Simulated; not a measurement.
# Optical spectrum of CdI2, level by level

How far do the settings move the optical read-outs of CdI2? The cell comes from an older database entry, whose edges can differ from later determinations, mostly by under a per cent.

Method: DFT, PBE, plane-wave PAW, default files, scalar-relativistic, independent-particle optical response without local fields.

### 1. The structure

It takes space group P-3m1 (No. 164, trigonal). Conventional cell: a = 4.244 Å, b = 4.244 Å, c = 6.859 Å, α = 90.00°, β = 90.00°, γ = 120.00°. Nearest to I lie 3 Cd at 2.99 Å. Cd has 6 I at 2.99 Å nearest. Farther neighbours and most contacts between anions are not listed.

### 2. Spectrum

With the density converged, the vertical transitions are summed over the zone.

Contents of input.yaml:

```yaml
crystal:
  lattice:
    - [4.244, 0.0, 0.0]
    - [-2.122, 3.6754118137, 0.0]
    - [0.0, 0.0, 6.859]
  atoms:
    - { symbol: I, position: [0.6666666667, 0.3333333333, 0.7508] }
    - { symbol: I, position: [0.3333333333, 0.6666666667, 0.2492] }
    - { symbol: Cd, position: [0.0, 0.0, 0.0] }
kpoints:
  mp_grid: { grid: [6, 6, 4] }
scf:
  occupations: { method: fixed }
hamiltonian:
  xc: pbe
  pseudopotentials: { kind: paw }
output:
  optics:
    e_range: [0, 22]
    de: 0.05
    sigma: 0.1
    nscf_kmesh: { grid: [9, 9, 5] }
    bands: { spectra_wanted_up_to: 22 }
```

Started as:

```sh
$ dft run input.yaml --threads 4 --pin off --max-ram 8192MiB --backend cpu --events-out ev --progress --plain --runs-dir out
```

Numbers of over 12 decimals in the logs are rounded to 6 here.

Output:

```text
[...]
Crystal: 3 atoms, lattice volume = 106.990 Å³
Basis set: ecut = 420 eV, 2081 PW (Γ)
Bands: 33, of which v1, the nominal top of the filled ones, is band 27 counted from 1 (26 counted from 0)
[...]
Space group: P-3m1 (ITA 164), of the structure as read, at distance tolerance 4.7e-5 Å
k-points: 24 of 144
[...]
preconditioner: auto → Resta (q_TF=auto, 2.434 Å⁻¹)  ε∞=3.5  [insulator: Δε(μ)=2.397 eV  Ē_g=11.603 eV  n_scr=22 (ndim 8)  ℏωp=18.3 eV  f_vac=0.132  ε∞_Penn≈3.5]
[...]
SCF 1 converged in 10 iterations: F = -23281.988080 eV  dr2 = 4.39e-12
[...]
SCF converged after 10 iterations
Free energy (F): -23281.988080 eV
[...]
Fermi energy:    6.230244 eV
[...]
(head of the table of spectra)
# eps_inf(xx yy zz) = 6.092319 6.092319 5.917059
# eps_inf_bands = all
# eps_inf_summed_bands(xx yy zz) = 6.035120 6.035120 5.859923
# eps_inf_completed(xx yy zz) = 6.092319 6.092319 5.917059
# k_sum = mesh_cells
# eps2_relative_error = 0.0005
# eps_inf_relative_error = 0.0038
# f_sum_n_eff(xx yy zz) = 36.681406 36.681406 36.667630 of n_electrons = 54.000000
# f_sum_n_eff_momentum_only(xx yy zz) = 18.073685 18.073685 17.982115
# n_bands = 82
# n_bands_set_by = photon_energy
# valid_up_to_ev = 30.811103
# evaluated_top_ev = 134.800000
# all_electron_strengths = true
# band_completion = completed
# lanczos_steps = 6
# wanted_up_to_ev = 22.000000
# change_inside_cells = 0.0007 (estimated)
```

Run time: 45 s. Hardware: 4 threads of Intel Xeon Platinum 8559C (Emerald Rapids), shared host; peak memory 1.6 GiB.

Read-outs, printed or worked out from the files:

```
electronic dielectric constant ε∞, mean over x, y and z (by symmetry where fewer were run)                                                          : 6.034
absorption onset, first axis (α over 10⁴ cm⁻¹, or the direct gap if that lies higher)                                                               : 2.669 eV
main peak of Im epsilon, first axis                                                                                                                 : 5.391 eV
centre of weight of the strongest loss peak in the window                                                                                           : 16.42 eV
photocurrent from vertical transitions in a film 500 nm thick on a perfect mirror (two passes), AM1.5G, no front reflection, all carriers collected : 4.310 mA/cm²
least direct gap on the mesh                                                                                                                        : 2.631 eV
bands summed                                                                                                                                        : 82
spectra valid up to                                                                                                                                 : 30.81 eV
program's estimate of the k-sum error in Im epsilon                                                                                                 : 0.05 %
electrons in the f-sum                                                                                                                              : 36.68
```

The Im ε has structure finer than the step of the table below, so its rows give means over 0.5 eV, whole bins alone (the curve runs from 0 to 22 eV). Peaks (eV: height): E ∥ x or y 3.95: 10.2, 5.40: 10.5, 6.50: 7.41, 8.05: 6.40; E ∥ z 3.50: 5.53, 4.55: 5.25, 5.70: 11.8, 6.80: 9.72, 8.10: 4.86.

The Im ε by photon energy; means over each step:

```tsv
photon energy (eV)	E ∥ x or y	E ∥ z
2.0	0	0
2.5	0.0834	0.154
3.0	1.52	3.27
3.5	4.25	5.34
4.0	9.15	4.33
4.5	7.02	4.64
5.0	6.44	3.64
5.5	9.98	9.92
6.0	6.66	9.50
6.5	6.76	7.59
7.0	5.39	8.25
7.5	5.12	4.41
8.0	5.56	4.17
8.5	3.78	4.23
9.0	2.77	3.33
9.5	2.82	2.51
10.0	2.10	1.97
10.5	1.76	1.76
11.0	1.39	1.56
11.5	1.24	1.37
12.0	1.08	0.969
12.5	1.10	1.05
13.0	1.06	1.09
13.5	0.998	1.03
14.0	1.08	0.989
14.5	0.892	0.878
15.0	0.587	0.710
15.5	0.502	0.484
16.0	0.466	0.468
16.5	0.513	0.483
17.0	0.463	0.439
17.5	0.474	0.441
18.0	0.432	0.452
18.5	0.447	0.435
19.0	0.399	0.400
19.5	0.371	0.371
20.0	0.335	0.356
20.5	0.319	0.389
21.0	0.320	0.364
21.5	0.296	0.318
```

### 3. Sum at the mesh points, 9×9×5

Without k·p interpolation the sum runs over the mesh points alone, as most programs do it; it is cheaper and noisier.

Changes to input.yaml since step 2:

```diff
@@ -22,2 +22,3 @@
     nscf_kmesh: { grid: [9, 9, 5] }
+    kdotp_interpolation: "off"
     bands: { spectra_wanted_up_to: 22 }
```

Output:

```text
[...]
Crystal: 3 atoms, lattice volume = 106.990 Å³
Basis set: ecut = 420 eV, 2081 PW (Γ)
Bands: 33, of which v1, the nominal top of the filled ones, is band 27 counted from 1 (26 counted from 0)
[...]
k-points: 24 of 144
[...]
SCF 1 converged in 10 iterations: F = -23281.988080 eV  dr2 = 4.39e-12
[...]
SCF converged after 10 iterations
Free energy (F): -23281.988080 eV
[...]
Fermi energy:    6.230244 eV
[...]
(head of the table of spectra)
# eps_inf(xx yy zz) = 6.098611 6.098611 5.919302
# eps_inf_bands = all
# eps_inf_summed_bands(xx yy zz) = 6.041412 6.041412 5.862166
# eps_inf_completed(xx yy zz) = 6.098611 6.098611 5.919302
# k_sum = mesh_points (output.optics.kdotp_interpolation: off)
# eps_inf_relative_error = 0.0030
# f_sum_n_eff(xx yy zz) = 36.678104 36.678104 36.655252 of n_electrons = 54.000000
# f_sum_n_eff_momentum_only(xx yy zz) = 18.078918 18.078918 17.981048
# n_bands = 82
# n_bands_set_by = photon_energy
# valid_up_to_ev = 30.816353
# evaluated_top_ev = 134.600000
# all_electron_strengths = true
# band_completion = completed
# lanczos_steps = 6
# wanted_up_to_ev = 22.000000
```

It took 8.3 s on 4 threads; peak memory 0.8 GiB; 30 s of CPU time.

Read-outs, printed or worked out from the files:

* electronic dielectric constant ε∞, mean over x, y and z (by symmetry where fewer were run): 6.039
* centre of weight of the strongest loss peak in the window: 16.20 eV
* spectra valid up to: 30.82 eV

The sum runs over mesh points 0.19 Å⁻¹ apart with no interpolation, so peaks are partly noise of the mesh and static values carry its error.

The Im ε, E ∥ x or y has structure finer than the step of the table below, so its rows give means over 0.5 eV, whole bins alone (the curve runs from 0 to 22 eV). Peaks (eV: height): base run 3.95: 10.2, 5.40: 10.5, 6.50: 7.41, 8.05: 6.40; sum at the mesh points, 9×9×5 3.95: 11.1, 4.55: 9.77, 5.15: 11.6, 5.50: 9.35, 5.85: 13.3, 6.50: 7.37, 8.10: 6.38.

The runs together, line E ∥ x or y. Table of Im ε, E ∥ x or y by photon energy; means over each step:

```tsv
photon energy (eV)	base run	sum at the mesh points, 9×9×5
2.0	0	0
2.5	0.0834	0.139
3.0	1.52	1.46
3.5	4.25	4.46
4.0	9.15	8.70
4.5	7.02	7.75
5.0	6.44	6.91
5.5	9.98	7.69
6.0	6.66	8.48
6.5	6.76	6.28
7.0	5.39	5.38
7.5	5.12	5.28
8.0	5.56	5.45
8.5	3.78	3.61
9.0	2.77	2.89
9.5	2.82	2.93
10.0	2.10	2.03
10.5	1.76	1.76
11.0	1.39	1.45
11.5	1.24	1.13
12.0	1.08	1.12
12.5	1.10	1.11
13.0	1.06	1.07
13.5	0.998	0.958
14.0	1.08	1.14
14.5	0.892	0.887
15.0	0.587	0.531
15.5	0.502	0.559
16.0	0.466	0.426
16.5	0.513	0.553
17.0	0.463	0.462
17.5	0.474	0.419
18.0	0.432	0.465
18.5	0.447	0.466
19.0	0.399	0.377
19.5	0.371	0.375
20.0	0.335	0.330
20.5	0.319	0.312
21.0	0.320	0.317
21.5	0.296	0.317
```

ε∞ hardly moves (6.034 to 6.039), the least direct gap stays at 2.63 eV and the centre of weight of the strongest loss peak goes from 16.4 to 16.2 eV, in 19 % of the base run's time.

### 4. Norm-conserving files

The geometry of step 2 again, with the potentials and the cutoff changed.

Another family of potentials for the same physics.

This step: DFT, PBE, plane waves, norm-conserving files, scalar-relativistic, independent-particle optical response without local fields.

Changes to input.yaml since step 3:

```diff
@@ -15,3 +15,3 @@
   xc: pbe
-  pseudopotentials: { kind: paw }
+  pseudopotentials: { kind: nc }
 output:
@@ -22,3 +22,2 @@
     nscf_kmesh: { grid: [9, 9, 5] }
-    kdotp_interpolation: "off"
     bands: { spectra_wanted_up_to: 22 }
```

The cutoff isn't typed and follows the default for these files.

Output:

```text
[...]
Crystal: 3 atoms, lattice volume = 106.990 Å³
Basis set: ecut = 1071 eV, 8569 PW (Γ)
Bands: 21, of which v1, the nominal top of the filled ones, is band 17 counted from 1 (16 counted from 0)
[...]
k-points: 24 of 144
[...]
SCF 1 converged in 8 iterations: F = -5472.746830 eV  dr2 = 5.03e-9
[...]
SCF converged after 8 iterations
Free energy (F): -5472.746830 eV
[...]
Fermi energy:    4.751373 eV
[...]
(head of the table of spectra)
# eps_inf(xx yy zz) = 6.088851 6.088851 5.911003
# eps_inf_bands = all
# eps_inf_summed_bands(xx yy zz) = 6.044758 6.044758 5.866904
# eps_inf_completed(xx yy zz) = 6.088851 6.088851 5.911003
# k_sum = mesh_cells
# eps2_relative_error = 0.0006
# eps_inf_relative_error = 0.0037
# f_sum_n_eff(xx yy zz) = 23.549065 23.549065 23.556707 of n_electrons = 34.000000
# f_sum_n_eff_momentum_only(xx yy zz) = 21.259477 21.259477 21.318351
# n_bands = 71
# n_bands_set_by = photon_energy
# valid_up_to_ev = 30.268003
# evaluated_top_ev = 134.550000
# band_completion = completed
# lanczos_steps = 11
# wanted_up_to_ev = 22.000000
# change_inside_cells = 0.0004 (estimated)
```

Run time: 49 s. Hardware: 4 threads; peak memory 1.9 GiB; 3.1 min of CPU time.

Read-outs, printed or worked out from the files:

| Property | Result |
| --- | --- |
| electronic dielectric constant ε∞, mean over x, y and z (by symmetry where fewer were run) | 6.030 |
| absorption onset, first axis (α over 10⁴ cm⁻¹, or the direct gap if that lies higher) | 2.667 eV |
| main peak of Im epsilon, first axis | 5.392 eV |
| centre of weight of the strongest loss peak in the window | 17.03 eV |
| photocurrent from vertical transitions in a film 500 nm thick on a perfect mirror (two passes), AM1.5G, no front reflection, all carriers collected | 4.356 mA/cm² |
| least direct gap on the mesh | 2.624 eV |
| bands summed | 71 |
| spectra valid up to | 30.27 eV |
| program's estimate of the k-sum error in Im epsilon | 0.06 % |
| electrons in the f-sum | 23.55 |

The Im ε, E ∥ x or y has structure finer than the step of the table below, so its rows give means over 1 eV, whole bins alone (the curve runs from 0 to 22 eV). Peaks (eV: height): base run 4.0: 10.2, 5.4: 10.5, 6.5: 7.41, 8.1: 6.40; norm-conserving files 4.0: 10.3, 5.4: 10.5, 6.5: 7.49, 8.1: 6.51.

The runs together, line E ∥ x or y. Table of Im ε, E ∥ x or y by photon energy; means over each step:

```tsv
photon energy (eV)	base run	norm-conserving files
2	5.5e-5	6.2e-5
3	1.66	1.67
4	7.86	7.88
5	7.30	7.33
6	7.39	7.42
7	5.69	5.76
8	5.15	5.25
9	2.93	3.01
10	2.19	2.25
11	1.43	1.48
12	1.10	1.14
13	1.05	1.08
14	1.05	1.07
15	0.619	0.649
16	0.482	0.505
17	0.484	0.506
18	0.444	0.462
19	0.404	0.421
20	0.335	0.348
21	0.317	0.327
```

ε∞ stays at 6.03, the least direct gap goes from 2.63 to 2.62 eV, the onset stays at 2.67 eV and the main peak stays at 5.39 eV, at about the same cost.

### 5. All-electron LAPW

The same functional with all electrons and no frozen core.

This step: DFT, PBE, all-electron LAPW, scalar-relativistic, independent-particle optical response without local fields.

Changes to input.yaml since step 4:

```diff
@@ -15,3 +15,3 @@
   xc: pbe
-  pseudopotentials: { kind: nc }
+  pseudopotentials: { kind: all_electron, lapw: {} }
 output:
```

Output:

```text
[...]
Crystal: 3 atoms, lattice volume = 106.990 Å³
Basis set: ecut = 248.148580 eV, 965 PW (Γ), exchange–correlation at level 2
Bands: 42, of which v1, the nominal top of the filled ones, is band 35 counted from 1 (34 counted from 0)
[...]
k-points: 24 of 144
[...]
SCF 1 converged in 13 iterations: F = -539520.930353 eV  dr2 = 2.20e-12
[...]
SCF converged after 13 iterations
Free energy (F): -539520.930353 eV
[...]
Fermi energy:    7.670322 eV
[...]
(head of the table of spectra)
# eps_inf(xx yy zz) = 6.055565 6.055565 5.876190
# eps_inf_bands = summed_not_served
# eps_inf_summed_bands(xx yy zz) = 6.055565 6.055565 5.876190
# eps_inf_relative_error = 0.0029
# f_sum_n_eff(xx yy zz) = 40.463017 40.463017 40.514999 of n_electrons = 70.000000
# n_bands = 99
# n_bands_set_by = photon_energy
# valid_up_to_ev = 34.414642
# evaluated_top_ev = 211.000000
```

It took 23 s on 4 threads; peak memory 0.84 GiB; 88 s of CPU time.

Numbers from this step:

```
electronic dielectric constant ε∞, mean over x, y and z (by symmetry where fewer were run) : 5.996
centre of weight of the strongest loss peak in the window                                  : 16.44 eV
least direct gap on the mesh                                                               : 2.632 eV
bands summed                                                                               : 99
spectra valid up to                                                                        : 34.41 eV
electrons in the f-sum                                                                     : 40.46
```

The sum runs over mesh points 0.19 Å⁻¹ apart with no interpolation, so peaks are partly noise of the mesh and static values carry its error.

The Im ε, E ∥ x or y has structure finer than the step of the table below, so its rows give means over 0.5 eV, whole bins alone (the curve runs from 0 to 22 eV). Peaks (eV: height): base run 3.95: 10.2, 5.40: 10.5, 6.50: 7.41, 8.05: 6.40; all-electron LAPW 3.95: 11.1, 4.55: 9.76, 5.15: 11.6, 5.50: 9.34, 5.85: 13.3, 6.50: 7.36, 8.10: 6.37.

The runs together, line E ∥ x or y. Table of Im ε, E ∥ x or y by photon energy; means over each step:

```tsv
photon energy (eV)	base run	all-electron LAPW
2.0	0	0
2.5	0.0834	0.139
3.0	1.52	1.45
3.5	4.25	4.46
4.0	9.15	8.70
4.5	7.02	7.75
5.0	6.44	6.90
5.5	9.98	7.68
6.0	6.66	8.48
6.5	6.76	6.27
7.0	5.39	5.39
7.5	5.12	5.30
8.0	5.56	5.45
8.5	3.78	3.61
9.0	2.77	2.89
9.5	2.82	2.93
10.0	2.10	2.03
10.5	1.76	1.76
11.0	1.39	1.45
11.5	1.24	1.13
12.0	1.08	1.12
12.5	1.10	1.11
13.0	1.06	1.07
13.5	0.998	0.954
14.0	1.08	1.14
14.5	0.892	0.889
15.0	0.587	0.531
15.5	0.502	0.558
16.0	0.466	0.425
16.5	0.513	0.552
17.0	0.463	0.461
17.5	0.474	0.417
18.0	0.432	0.464
18.5	0.447	0.465
19.0	0.399	0.376
19.5	0.371	0.373
20.0	0.335	0.329
20.5	0.319	0.311
21.0	0.320	0.315
21.5	0.296	0.316
```

ε∞ goes from 6.03 to 6.00, the least direct gap stays at 2.63 eV and the centre of weight of the strongest loss peak stays at 16.4 eV, in 51 % of the base run's time. This run lacks the estimate for the higher bands; the summed bands alone gave 5.98 in the other. Part of this change is the error of a sum at mesh points without interpolation, not the method.

### 6. Cost and result

Times are for 4 threads of Intel Xeon Platinum 8559C (Emerald Rapids), shared host. The runs compared:

```tsv
no.	run	centre of weight of the strongest loss peak in the window (eV)	electronic dielectric constant ε∞, mean over x, y and z (by symmetry where fewer were run)	least direct gap on the mesh (eV)	time	memory (GiB)
1	spectrum	16.42	6.034	2.631	45 s	1.6
2	sum at the mesh points, 9×9×5 (k not converged)	16.20	6.039	2.631	8.3 s	0.80
3	norm-conserving files	17.03	6.030	2.624	49 s	1.9
4	all-electron LAPW (k not converged)	16.44	5.996	2.632	23 s	0.84
```

### 7. Results

| Property | Result |
| --- | --- |
| electronic dielectric constant ε∞, mean over x, y and z (by symmetry where fewer were run) (independent particles) | 6.03 |
| absorption onset, first axis (α over 10⁴ cm⁻¹, or the direct gap if that lies higher) | 2.67 eV |
| main peak of Im epsilon, first axis | 5.39 eV |
| centre of weight of the strongest loss peak in the window, first axis | 16.4 eV |
| photocurrent from vertical transitions in a film 500 nm thick on a perfect mirror (two passes), AM1.5G, no front reflection, all carriers collected | 4.31 mA/cm² |

**Reading.** ε∞ changes by under 1 % in “all-electron LAPW, against the summed bands alone”, “sum at the mesh points, 9×9×5” and “norm-conserving files”. The absorption coefficient passes 10⁴ cm⁻¹ at 2.67 eV, inside the visible range. Excitons and phonon-assisted transitions are missing, and so are local fields; PBE gaps are as a rule too small, which pulls the onset down and ε∞ up. In the base run ε includes the program's bounded estimate of what the bands above those summed add. Spin-orbit coupling is left out although heavy atoms are present.

[Logs are printed without paths, hosts, clocks, repeated set-up lines and the standing remarks that a program may print on its own settings, such as how far it seeks lower states.]

[Hosts, paths, dates, database ids (printed as entryN), source tags and the programs' standing remarks are cut or masked in the printed files.]
